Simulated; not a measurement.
# HfO2 (P2_1/c): ε∞ along the axis against strain, fitted and tested on a withheld row

System: HfO2 (P2_1/c), 8 O and 4 Hf in the cell. From the study “HfO2 (P2_1/c) under biaxial strain in the (001) plane, that of a and b”.

Method: DFT LDA, scalar-relativistic, plane waves, PAW; PAW set soft_1. Settings shared by all rows: cutoff 420 eV, 4×4×4 k-mesh. Spin-orbit coupling is left out, which can matter for the heavy elements here. The PAW files were made for PBE; the program adapts parts of them to the functional of the run, but their partial waves stay those of PBE, an approximation that was not tested in this session. Only the zone centre was solved, so an instability at another wavevector cannot show here.

Stress is positive in compression; energies are extrapolated to zero smearing, and E0 is that at rest; the axis is the normal of the plane; the edges not held and the atoms are relaxed in each cell.

Computed values, one withheld:

```csv
strain (%),ε∞ along the axis
-4,4.9388
-3,4.8601
-2,?
-1,4.7820
0,4.7622
1,4.7504
2,4.7447
3,4.7430
4,4.7436
```

Q: What ε∞ along the axis should the row at strain = -2 % hold? Fit a suitable law to the other rows.

**Law.** No simple law fixes how ε∞ follows the strain; it is smooth while the state stays the same, so a cubic is fitted. In symbols, ε∞ = c0 + c1 x + c2 x² + c3 x³, x in %.

**Fit.** Least squares on 8 rows gives c0 = 4.76023, c1 = -0.014445, c2 = 0.0049416 and c3 = -6.1472e-4.

```csv
strain (%),computed,fit,computed − fit
-4,4.9388,4.93642,0.00238
-3,4.8601,4.86464,-0.00454
-1,4.7820,4.78023,0.00177
0,4.7622,4.76023,0.00197
1,4.7504,4.75011,0.00029
2,4.7447,4.74619,-0.00149
3,4.7430,4.74477,-0.00177
4,4.7436,4.74217,0.00143
```

At zero strain ε∞ changes by -0.303 % for each percent of strain.

**Prediction.** At strain = -2 % the law predicts 4.81380. The computed value is 4.8122, 0.00160 below the prediction (under 0.1 % of it). The row lies between fitted rows, so this is an interpolation. The miss is smaller than the rms residual of the fit, 0.00226.

Measured cost of this study's runs, whether or not they are used above (LDA, HfO2, 12 atoms, k-mesh 4×4×4, cutoff 420 eV), all on 8 threads of Arm Neoverse V2, shared host:

| run | runs | wall time |
| --- | --- | --- |
| cell relaxation | 10 | 23 to 48 s each |
| DFPT phonons | 9 | 2.8 to 3 min each |

[Logs are printed without paths, hosts, clocks, repeated set-up lines and the standing remarks that a program may print on its own settings, such as how far it seeks lower states.]

[Hosts, paths, dates, database ids (printed as entryN), source tags and the programs' standing remarks are cut or masked in the printed files.]
